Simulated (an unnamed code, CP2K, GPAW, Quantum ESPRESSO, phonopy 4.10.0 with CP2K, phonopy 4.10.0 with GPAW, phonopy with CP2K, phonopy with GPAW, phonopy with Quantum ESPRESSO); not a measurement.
# ZrO2 (Cubic zirconia): phonons from several programs, part 2 of 3

How far do programs and bases agree on the phonons of ZrO2 (Cubic zirconia)?

Quantum ESPRESSO 7.5; DFT PBE, scalar-relativistic, plane waves, JTH PAW pseudopotentials (first level; the others are named where they enter).

So far, highest frequency (cm⁻¹): step 5 (force constants by phonopy, Quantum ESPRESSO PBE (own cell)) 664; step 8 (from forces to phonons, GPAW PBE (own cell)) 666.

The database entry behind the starting cell differs from later determinations by our own check (about 0.5 % short), so it need not match the best structure at ambient conditions.

## (9) Side by side: Quantum ESPRESSO PBE JTH PAW 50 (own cell) and GPAW PBE 650 (own cell)

Modes are matched by rank at each shared wavevector, so modes of unlike symmetry can be paired where their order differs.

Numbers from this step:

* root-mean-square difference: 1.99 cm⁻¹
* largest difference: 3.9 cm⁻¹
* root-mean-square difference on the path: 1.7 cm⁻¹
* largest difference on the path: 12.7 cm⁻¹

The 12 of 24 modes that differ most. Frequencies side by side:

| q (reciprocal lattice) | mode | Quantum ESPRESSO PBE JTH PAW 50 (own cell) (cm⁻¹) | GPAW PBE 650 (own cell) (cm⁻¹) |
| --- | --- | --- | --- |
| 0 0 0 | 4 | 219.7 | 221.1 |
| 0 0 0 | 5 | 219.7 | 221.1 |
| 0 0 0 | 6 | 219.7 | 221.1 |
| 0 0 0 | 7 | 550.2 | 553.4 |
| 0 0 0 | 8 | 550.2 | 553.4 |
| 0 0 0 | 9 | 550.2 | 553.4 |
| -0.5 0 0 | 6 | 484.7 | 487.9 |
| -0.5 0 0 | 7 | 484.7 | 487.9 |
| -0.5 -0.5 0 | 1 | -220.5 | -224.4 |
| -0.5 -0.5 0 | 4 | 280.4 | 282.8 |
| -0.5 -0.5 0 | 5 | 280.4 | 282.8 |
| -0.5 -0.5 0 | 9 | 664.1 | 665.5 |

Lines: Quantum ESPRESSO PBE JTH PAW 50 (own cell). The phonon branches at the labelled points (cm⁻¹):

| point | branch 1 | branch 2 | branch 3 | branch 4 | branch 5 | branch 6 | branch 7 | branch 8 | branch 9 |
| --- | --- | --- | --- | --- | --- | --- | --- | --- | --- |
| Γ | 0 | 0 | 0 | 220 | 220 | 220 | 550 | 550 | 550 |
| halfway | 61 | 61 | 249 | 276 | 276 | 371 | 502 | 553 | 553 |
| X | -220 | 115 | 115 | 280 | 280 | 344 | 536 | 536 | 664 |
| halfway | -190 | 115 | 142 | 285 | 294 | 336 | 533 | 540 | 658 |
| U | -72 | 114 | 192 | 290 | 302 | 351 | 522 | 548 | 641 |
| K | -72 | 114 | 192 | 290 | 302 | 351 | 522 | 548 | 641 |
| halfway | 97 | 107 | 214 | 274 | 391 | 446 | 452 | 495 | 573 |
| Γ | 0 | 0 | 0 | 220 | 220 | 220 | 550 | 550 | 550 |
| halfway | 94 | 94 | 180 | 318 | 318 | 390 | 510 | 510 | 549 |
| L | 108 | 108 | 240 | 379 | 379 | 485 | 485 | 494 | 565 |
| halfway | 108 | 194 | 223 | 282 | 308 | 434 | 475 | 579 | 586 |
| W | 109 | 153 | 167 | 253 | 253 | 441 | 441 | 611 | 614 |
| halfway | -157 | 112 | 168 | 256 | 312 | 346 | 512 | 562 | 651 |
| X | -220 | 115 | 115 | 280 | 280 | 344 | 536 | 536 | 664 |

The same for GPAW PBE 650 (own cell):

| point | branch 1 | branch 2 | branch 3 | branch 4 | branch 5 | branch 6 | branch 7 | branch 8 | branch 9 |
| --- | --- | --- | --- | --- | --- | --- | --- | --- | --- |
| Γ | 0 | 0 | 0 | 221 | 221 | 221 | 553 | 553 | 553 |
| X | -224 | 115 | 115 | 283 | 283 | 344 | 537 | 537 | 666 |
| U | -77 | 114 | 192 | 290 | 304 | 352 | 524 | 548 | 642 |
| K | -77 | 114 | 192 | 290 | 304 | 352 | 524 | 548 | 642 |
| Γ | 0 | 0 | 0 | 221 | 221 | 221 | 553 | 553 | 553 |
| L | 108 | 108 | 239 | 380 | 380 | 488 | 488 | 495 | 566 |
| W | 109 | 154 | 166 | 254 | 254 | 442 | 442 | 612 | 615 |
| X | -224 | 115 | 115 | 283 | 283 | 344 | 537 | 537 | 666 |

Differences on the mesh leave out the acoustic modes at Γ and count each listed wavevector once.

The largest difference on the solved modes is 3.9 cm⁻¹, 0.59 % of the first level's highest frequency, between 220i and 224i cm⁻¹ as paired by rank; along the path, away from Γ and branch by branch, the interpolated bands part by up to 13 cm⁻¹.

## (10) The level's own cell, CP2K PBE SZV-MOLOPT-SR-GTH

A level has its own equilibrium cell, which is sought here; levels that aren't relaxed below take the first one's cell. Gaussian orbitals (SZV-MOLOPT-SR-GTH) carry the states and a plane-wave grid the density; both limit the forces.

This step: DFT PBE, Gaussian and plane waves, SZV-MOLOPT-SR-GTH basis, GTH pseudopotentials (CP2K 2026.2).

File relax.py:

```python
import os
import numpy as np
from ase.io import read, write
from ase.units import Rydberg
from ase.calculators.cp2k import CP2K
from ase.constraints import FixSymmetry
from ase.optimize import BFGS
from ase.filters import FrechetCellFilter

INP = '''&FORCE_EVAL
 &DFT
  &XC
   &XC_FUNCTIONAL PBE
   &END
  &END
  &MGRID
   REL_CUTOFF 60
  &END
  &QS
   EPS_DEFAULT 1E-12
  &END
  &KPOINTS
   SCHEME MONKHORST-PACK 6 6 6
   GAMMA_CENTERED T
  &END
  &SCF
   EPS_SCF 2E-8
   SCF_GUESS ATOMIC
   ADDED_MOS 8
   &DIAGONALIZATION
   &END
   &MIXING
    METHOD BROYDEN_MIXING
    ALPHA 0.2
    NBUFFER 10
   &END
   &SMEAR
    METHOD FERMI_DIRAC
    ELECTRONIC_TEMPERATURE 300
   &END
  &END
 &END
&END'''

def calculator(label):
    return CP2K(command='mpirun -n 4 cp2k.psmp -s', label=label, xc=None, basis_set='SZV-MOLOPT-SR-GTH', basis_set_file='BASIS_MOLOPT',
                potential_file='GTH_POTENTIALS', pseudo_potential='GTH-PBE', cutoff=1200 * Rydberg, max_scf=200,
                stress_tensor=True, print_level='MEDIUM', inp=INP)

atoms = read('POSCAR')
atoms.set_constraint(FixSymmetry(atoms, symprec=1e-3))
atoms.calc = calculator('relax')
opt = BFGS(FrechetCellFilter(atoms), trajectory='relax.traj')
if not opt.run(fmax=0.002, steps=80):
    raise RuntimeError('relaxation not converged')
print('cell', atoms.cell.cellpar().round(4), 'volume per atom', round(atoms.get_volume() / len(atoms), 4))
```

File POSCAR:

```
Zr O 
 1.0000000000000000
    -2.5559225000000017    0.0000000000000000    2.5559225000000021
     0.0000000000000000    2.5559225000000021    2.5559225000000017
    -2.5559225000000017    2.5559225000000021    0.0000000000000000
 Zr  O  
   1   2
Direct
  0.0000000000000000  0.0000000000000000 -0.0000000000000000
  0.7500000000000000  0.7499999999999999  0.7500000000000001
  0.2500000000000000  0.2500000000000000  0.2500000000000000
```

Launch:

```
python relax.py
```

Relaxation path:

| step | energy less that of the first step (eV) | volume (Å³) |
| --- | --- | --- |
| 1 | 0.0000 | 33.39 |
| 2 | -0.0040 | 33.55 |
| 3 | -0.0090 | 34.01 |
| 4 | -0.0090 | 34.02 |

| conventional cell, symmetrised | before | after | change |
| --- | --- | --- | --- |
| a (Å) | 5.112 | 5.143 | +0.6 % |
| b (Å) | 5.112 | 5.143 | +0.6 % |
| c (Å) | 5.112 | 5.143 | +0.6 % |
| volume (Å³/atom) | 11.13 | 11.34 | +1.9 % |

Final coordinates:

```
Zr O
1.0
    -2.57173    0.00000    2.57173
     0.00000    2.57173    2.57173
    -2.57173    2.57173    0.00000
Zr O
1 2
Direct
  0.00000 0.00000 0.00000
  0.75000 0.75000 0.75000
  0.25000 0.25000 0.25000
```

Worked out from the results:

- volume per atom: 11.34 Å³

Its volume is 1.9 % above that of the first level.

## (11) Displaced cells, CP2K PBE SZV-MOLOPT-SR-GTH (own cell)

File forces.py:

```python
import os
import numpy as np
from ase.io import read, write
from ase.units import Rydberg
from ase.calculators.cp2k import CP2K
from glob import glob

INP = '''&FORCE_EVAL
 &DFT
  &XC
   &XC_FUNCTIONAL PBE
   &END
  &END
  &MGRID
   REL_CUTOFF 60
  &END
  &QS
   EPS_DEFAULT 1E-12
  &END
  &KPOINTS
   SCHEME MONKHORST-PACK 2 2 2
   GAMMA_CENTERED T
  &END
  &SCF
   EPS_SCF 2E-8
   SCF_GUESS ATOMIC
   ADDED_MOS 48
   &DIAGONALIZATION
   &END
   &MIXING
    METHOD BROYDEN_MIXING
    ALPHA 0.2
    NBUFFER 10
   &END
   &SMEAR
    METHOD FERMI_DIRAC
    ELECTRONIC_TEMPERATURE 300
   &END
  &END
 &END
&END'''

def calculator(label):
    return CP2K(command='mpirun -n 4 cp2k.psmp -s', label=label, xc=None, basis_set='SZV-MOLOPT-SR-GTH', basis_set_file='BASIS_MOLOPT',
                potential_file='GTH_POTENTIALS', pseudo_potential='GTH-PBE', cutoff=1200 * Rydberg, max_scf=200,
                stress_tensor=False, print_level='MEDIUM', inp=INP)

forces = []
for name in sorted(glob('POSCAR-*')):
    atoms = read(name, format='vasp')
    atoms.calc = calculator(name.replace('POSCAR', 'disp'))
    forces.append(atoms.get_forces())
    print(name, 'energy', round(atoms.get_potential_energy(), 6), 'eV  largest force', round(float(abs(forces[-1]).max()), 5), 'eV/A', flush=True)
    atoms.calc.close()
np.save('forces.npy', np.array(forces))
```

File POSCAR:

```
Zr O 
 1.0000000000000000
    -2.5717328999999998    0.0000000000000000    2.5717328999999998
     0.0000000000000000    2.5717328999999998    2.5717328999999998
    -2.5717328999999998    2.5717329000000002    0.0000000000000000
 Zr  O  
   1   2
Direct
 -0.0000000000000000  0.0000000000000000 -0.0000000000000000
  0.7499999999999998  0.7499999999999999  0.7500000000000002
  0.2500000000000000  0.2500000000000000  0.2500000000000000
```

File displace.py:

```python
import phonopy
from phonopy.interface.calculator import read_crystal_structure, write_supercells_with_displacements

cell, info = read_crystal_structure('POSCAR', interface_mode='vasp')
ph = phonopy.Phonopy(cell, supercell_matrix=[2, 2, 2], primitive_matrix='P')
ph.generate_displacements(distance=0.02)
write_supercells_with_displacements('vasp', ph.supercell, ph.supercells_with_displacements)
ph.save('phonopy_disp.yaml')
print(len(ph.supercells_with_displacements), 'displaced supercells of', len(ph.supercell), 'atoms')
```

Launch:

```
python displace.py
python forces.py
```

Numbers from this step:

```
net force left over, by displaced cell : 1.20e-4, 0.02218 eV/Å
```

The largest force components lie between 0.15 and 0.16 eV/Å. The forces don't sum to zero: up to 0.022 eV/Å is left over, a ripple of the grid that the frequencies inherit.

## (12) From forces to phonons, CP2K PBE SZV-MOLOPT-SR-GTH (own cell)

File phonons.py:

```python
import numpy as np
import phonopy

ph = phonopy.load('phonopy_disp.yaml', produce_fc=False, is_nac=False)
f = np.load('forces.npy')
ph.forces = f - f.mean(axis=1, keepdims=True)
ph.produce_force_constants()
ph.symmetrize_force_constants()
ph.run_mesh([2, 2, 2], is_gamma_center=True)
for q, w, x in zip(ph.mesh.qpoints, ph.mesh.weights, ph.mesh.frequencies):
    print('q', np.round(q, 4), 'weight', w, 'THz', np.round(x, 3))
ph.run_mesh([15, 15, 15], is_gamma_center=True)
ph.run_thermal_properties(temperatures=[100, 300], cutoff_frequency=0.05)
for t, F, S, C in zip(*ph.thermal_properties.thermal_properties):
    print(f'T {t:.0f} K  F {F:.3f} kJ/mol  S {S:.3f} J/K/mol  Cv {C:.3f} J/K/mol')
```

Launch:

```
python phonons.py
```

Worked out from the results:

| Property | Result |
| --- | --- |
| share of modes beyond 3i cm⁻¹ on the dense interpolated mesh | 0.0238 |
| lowest frequency on the path | -289.1 cm⁻¹ |
| highest optical zone-centre mode (no LO-TO term) | 545.5 cm⁻¹ |
| lowest optical zone-centre mode | 55.78 cm⁻¹ |
| lowest mode on the q mesh (acoustic ones at the zone centre apart) | -289.1 cm⁻¹ |

No LO-TO term; unit eigenvectors of the mass-weighted matrix. The modes at Γ (shares of kinetic energy by element, %):

| mode | frequency (cm⁻¹) | symmetry | Zr % | O % |
| --- | --- | --- | --- | --- |
| 1 | 0.0 | T1u | 74 | 26 |
| 2 | 0.0 | T1u | 74 | 26 |
| 3 | 0.0 | T1u | 74 | 26 |
| 4 | 55.8 | T1u | 26 | 74 |
| 5 | 55.8 | T1u | 26 | 74 |
| 6 | 55.8 | T1u | 26 | 74 |
| 7 | 545.5 | T2g | 0 | 100 |
| 8 | 545.5 | T2g | 0 | 100 |
| 9 | 545.5 | T2g | 0 | 100 |

Displacements in mode 6 (55.8 cm⁻¹), the largest set to 1:
```
Zr1 -0.04  0.09 -0.35
O2   0.13 -0.24  1.00
O3   0.13 -0.24  1.00
```

Displacements in mode 8 (545.5 cm⁻¹), the largest set to 1:
```
Zr1  0.00  0.00  0.00
O2  -0.19  1.00 -0.15
O3   0.19 -1.00  0.15
```

Frequencies (cm⁻¹) at each irreducible wavevector; negative means imaginary. Frequencies by wavevector:

| q (fractions) | star | mode 1 | mode 2 | mode 3 | mode 4 | mode 5 | mode 6 | mode 7 | mode 8 | mode 9 |
| --- | --- | --- | --- | --- | --- | --- | --- | --- | --- | --- |
| 0 0 0 | 1 | 0 | 0 | 0 | 55.78 | 55.78 | 55.78 | 545.5 | 545.5 | 545.5 |
| -0.5 0 0 | 4 | 32.36 | 32.36 | 259 | 382.3 | 382.3 | 480.9 | 480.9 | 495.1 | 546.4 |
| -0.5 -0.5 0 | 3 | -289.1 | 68.01 | 68.01 | 265.8 | 265.8 | 334.4 | 558.2 | 558.2 | 657.6 |

The thermal lines of the log leave the imaginary modes out and are not taken as results.

The highest mode goes from 664 cm⁻¹ in the first level to 658 cm⁻¹, in a cell 1.9 % larger, which alone would push it that way.

## (13) Side by side: Quantum ESPRESSO PBE JTH PAW 50 (own cell) and CP2K PBE SZV-MOLOPT-SR-GTH 1200 (own cell)

Modes are paired by rank here, not by symmetry.

Numbers from this step:

```
root-mean-square difference             : 65.63 cm⁻¹
largest difference                      : 163.9 cm⁻¹
root-mean-square difference on the path : 43.9 cm⁻¹
largest difference on the path          : 238.2 cm⁻¹
```

The 12 of 24 modes that differ most. Frequencies side by side:

| q (reciprocal lattice) | mode | Quantum ESPRESSO PBE JTH PAW 50 (own cell) (cm⁻¹) | CP2K PBE SZV-MOLOPT-SR-GTH 1200 (own cell) (cm⁻¹) |
| --- | --- | --- | --- |
| 0 0 0 | 4 | 219.7 | 55.78 |
| 0 0 0 | 5 | 219.7 | 55.78 |
| 0 0 0 | 6 | 219.7 | 55.78 |
| -0.5 0 0 | 1 | 107.7 | 32.36 |
| -0.5 0 0 | 2 | 107.7 | 32.36 |
| -0.5 0 0 | 3 | 240.1 | 259 |
| -0.5 0 0 | 9 | 565 | 546.4 |
| -0.5 -0.5 0 | 1 | -220.5 | -289.1 |
| -0.5 -0.5 0 | 2 | 114.8 | 68.01 |
| -0.5 -0.5 0 | 3 | 114.8 | 68.01 |
| -0.5 -0.5 0 | 7 | 536.1 | 558.2 |
| -0.5 -0.5 0 | 8 | 536.1 | 558.2 |

Lines: Quantum ESPRESSO PBE JTH PAW 50 (own cell). Phonon branches along the path, in cm⁻¹:

| point | branch 1 | branch 2 | branch 3 | branch 4 | branch 5 | branch 6 | branch 7 | branch 8 | branch 9 |
| --- | --- | --- | --- | --- | --- | --- | --- | --- | --- |
| Γ | 0 | 0 | 0 | 220 | 220 | 220 | 550 | 550 | 550 |
| halfway | 61 | 61 | 249 | 276 | 276 | 371 | 502 | 553 | 553 |
| X | -220 | 115 | 115 | 280 | 280 | 344 | 536 | 536 | 664 |
| halfway | -190 | 115 | 142 | 285 | 294 | 336 | 533 | 540 | 658 |
| U | -72 | 114 | 192 | 290 | 302 | 351 | 522 | 548 | 641 |
| K | -72 | 114 | 192 | 290 | 302 | 351 | 522 | 548 | 641 |
| halfway | 97 | 107 | 214 | 274 | 391 | 446 | 452 | 495 | 573 |
| Γ | 0 | 0 | 0 | 220 | 220 | 220 | 550 | 550 | 550 |
| halfway | 94 | 94 | 180 | 318 | 318 | 390 | 510 | 510 | 549 |
| L | 108 | 108 | 240 | 379 | 379 | 485 | 485 | 494 | 565 |
| halfway | 108 | 194 | 223 | 282 | 308 | 434 | 475 | 579 | 586 |
| W | 109 | 153 | 167 | 253 | 253 | 441 | 441 | 611 | 614 |
| halfway | -157 | 112 | 168 | 256 | 312 | 346 | 512 | 562 | 651 |
| X | -220 | 115 | 115 | 280 | 280 | 344 | 536 | 536 | 664 |

The same for CP2K PBE SZV-MOLOPT-SR-GTH 1200 (own cell):

| point | branch 1 | branch 2 | branch 3 | branch 4 | branch 5 | branch 6 | branch 7 | branch 8 | branch 9 |
| --- | --- | --- | --- | --- | --- | --- | --- | --- | --- |
| Γ | 0 | 0 | 0 | 56 | 56 | 56 | 546 | 546 | 546 |
| X | -289 | 68 | 68 | 266 | 266 | 334 | 558 | 558 | 658 |
| U | -178 | 55 | 181 | 278 | 294 | 340 | 539 | 560 | 642 |
| K | -178 | 55 | 181 | 278 | 294 | 340 | 539 | 560 | 642 |
| Γ | 0 | 0 | 0 | 56 | 56 | 56 | 546 | 546 | 546 |
| L | 32 | 32 | 259 | 382 | 382 | 481 | 481 | 495 | 546 |
| W | 66 | 68 | 79 | 241 | 241 | 451 | 451 | 619 | 621 |
| X | -289 | 68 | 68 | 266 | 266 | 334 | 558 | 558 | 658 |

Differences on the mesh leave out the acoustic modes at Γ and count each listed wavevector once.

The largest difference on the solved modes is 163.9 cm⁻¹, 25 % of the first level's highest frequency, between 220 and 56 cm⁻¹ as paired by rank.

## (14) Displaced cells, GPAW PBE sz(dzp)

Atomic orbitals (sz(dzp)) on a grid make a smaller and less complete basis than plane waves.

This step: DFT PBE, scalar-relativistic, numerical atomic orbitals (sz(dzp)), GPAW PAW setups (GPAW 26.7.0).

File forces.py:

```python
import os
import numpy as np
from ase.io import read, write
from gpaw import GPAW, FermiDirac
from glob import glob
from ase.parallel import parprint, world

def calculator(label):
    return GPAW(mode='lcao', basis='sz(dzp)', h=0.14, xc='PBE', kpts={'size': (3, 3, 3), 'gamma': True},
                occupations=FermiDirac(0.01), convergence={'density': 1e-7}, maxiter=200, txt=label + '.txt')

forces = []
for name in sorted(glob('POSCAR-*')):
    atoms = read(name, format='vasp')
    atoms.calc = calculator(name.replace('POSCAR', 'disp'))
    forces.append(atoms.get_forces())
    parprint(name, 'energy', round(atoms.get_potential_energy(), 6), 'eV  largest force', round(float(abs(forces[-1]).max()), 5), 'eV/A', flush=True)
if world.rank == 0:
    np.save('forces.npy', np.array(forces))
```

File POSCAR:

```
Zr O 
 1.0000000000000000
    -2.5559225000000017    0.0000000000000000    2.5559225000000021
     0.0000000000000000    2.5559225000000021    2.5559225000000017
    -2.5559225000000017    2.5559225000000021    0.0000000000000000
 Zr  O  
   1   2
Direct
  0.0000000000000000  0.0000000000000000 -0.0000000000000000
  0.7500000000000000  0.7499999999999999  0.7500000000000001
  0.2500000000000000  0.2500000000000000  0.2500000000000000
```

displace.py is that of step 11.

Launch:

```
python displace.py
mpirun -n 4 gpaw python forces.py
```

Numbers from this step:

| Item | Value |
| --- | --- |
| net force left over, by displaced cell | 0.00123, 0.00355 eV/Å |

The largest force components lie between 0.19 and 0.24 eV/Å.

## (15) From forces to phonons, GPAW PBE sz(dzp)

phonons.py is that of step 12.

Launch:

```
python phonons.py
```

Worked out from the results:

| Property | Result |
| --- | --- |
| share of modes beyond 3i cm⁻¹ on the dense interpolated mesh | 0.0064 |
| lowest frequency on the path | -201.3 cm⁻¹ |
| highest optical zone-centre mode (no LO-TO term) | 593.2 cm⁻¹ |
| lowest optical zone-centre mode | 276.6 cm⁻¹ |
| lowest mode on the q mesh (acoustic ones at the zone centre apart) | -201.3 cm⁻¹ |

(Part 2 of 3 ends here.)

[Host names and launcher messages were left out of these logs when they were recorded.]

[Logs are printed without paths, hosts, clocks, repeated set-up lines and the standing remarks that a program may print on its own settings, such as how far it seeks lower states.]

[Hosts, paths, dates, database ids (printed as entryN), source tags and the programs' standing remarks are cut or masked in the printed files.]
